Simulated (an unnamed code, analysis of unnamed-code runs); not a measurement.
# Calculated records

Migration in SrClF (P4/nmm): Cu_i hop between interstitial places, charge +1. The cell holds 49 atoms: 16 Sr, 16 Cl, 16 F and 1 Cu. Its edges and angles: a = 8.036 Å, b = 8.036 Å, c = 13.596 Å, α = 90.0°, β = 90.0°, γ = 90.0°. It derives from SrClF (space group P4/nmm). Nearest the centre at fractional (0.125, 0.125, 0.250): Cu49 at 1.42 Å, Cl4 at 1.73 Å, Cl3 at 1.73 Å, Sr1 at 2.64 Å, Sr2 at 2.64 Å, Cl15 at 3.31 Å, Cl28 at 3.31 Å, Cl27 at 3.31 Å. The cell carries charge +1. The calculation used plane-wave PAW DFT, LDA; relaxation of all atoms of a defect supercell at fixed charge in a uniform background (and 2 further levels or steps) in the unnamed code, with cutoff 420 eV, 1×1×1 k-mesh, hop length ideal 2.84125 Å in one of its runs. The barrier forward is 0.85 eV. The barrier backward is 0.85 eV. The end less start is 0.00 eV, the hop length is 2.83 Å and the band iterations, as the log counts them are 34. It took 4 runs, 8.9 min in all on 4 threads of Intel Xeon 6975P-C (Granite Rapids), shared host (the runs of this entry). The top of the band lies 0.85 eV above the start and 0.85 eV above the end, which are alike in energy and neighbours. With an assumed prefactor of 1e13 per second it gives one hop a second along this one path at about 330 K; whether such hops link up through the crystal wasn't checked. The cell carries charge +1 in a uniform background. One k-point samples the zone, so gaps and level spacings can miss the band edges.

A hop of Cu in SrClF (P4/nmm), charge 0. The cell holds 49 atoms: 16 Sr, 16 Cl, 16 F and 1 Cu. Cell: a = 8.036 Å, b = 8.036 Å, c = 13.596 Å, α = 90.0°, β = 90.0°, γ = 90.0°. It derives from SrClF (space group P4/nmm). Nearest the centre at fractional (0.125, 0.125, 0.250): Cu49 at 1.42 Å, Cl3 at 1.83 Å, Cl4 at 1.83 Å, Sr2 at 2.55 Å, Sr1 at 2.55 Å, Cl28 at 3.34 Å, Cl15 at 3.34 Å, Cl16 at 3.47 Å. The calculation used plane-wave PAW DFT, LDA; relaxation of all atoms of a defect supercell (and 1 further level or step) in the unnamed code, with cutoff 420 eV, 1×1×1 k-mesh, hop length ideal 2.84125 Å in one of its runs. The barrier forward is 1.12 eV, the barrier backward is 1.12 eV and the end less start is 0.00 eV. The hop length is 2.84 Å. The band iterations, as the log counts them are 21. It took 3 runs, 12 min in all on 4 threads of Intel Xeon 6975P-C (Granite Rapids), shared host (the runs of this entry). The top of the band lies 1.12 eV above the start and 1.12 eV above the end, which are alike in energy and neighbours. With an assumed prefactor of 1e13 per second it gives one hop a second along this one path at about 430 K; whether such hops link up through the crystal wasn't checked. The run is spin-polarised, with a total moment of 1.00 μB a cell (absolute 1.05). One k-point samples the zone, so gaps and level spacings can miss the band edges. Keep in mind: sampling at the zone centre alone can move energies of charged and open-shell states by tenths of an eV or more in cells of this size; periodic copies of the defect are only 8.0 Å apart; LDA makes the gap too small and tends to spread out bound carriers.

[Hosts, paths, dates, database ids (printed as entryN), source tags and the programs' standing remarks are cut or masked in the printed files.]
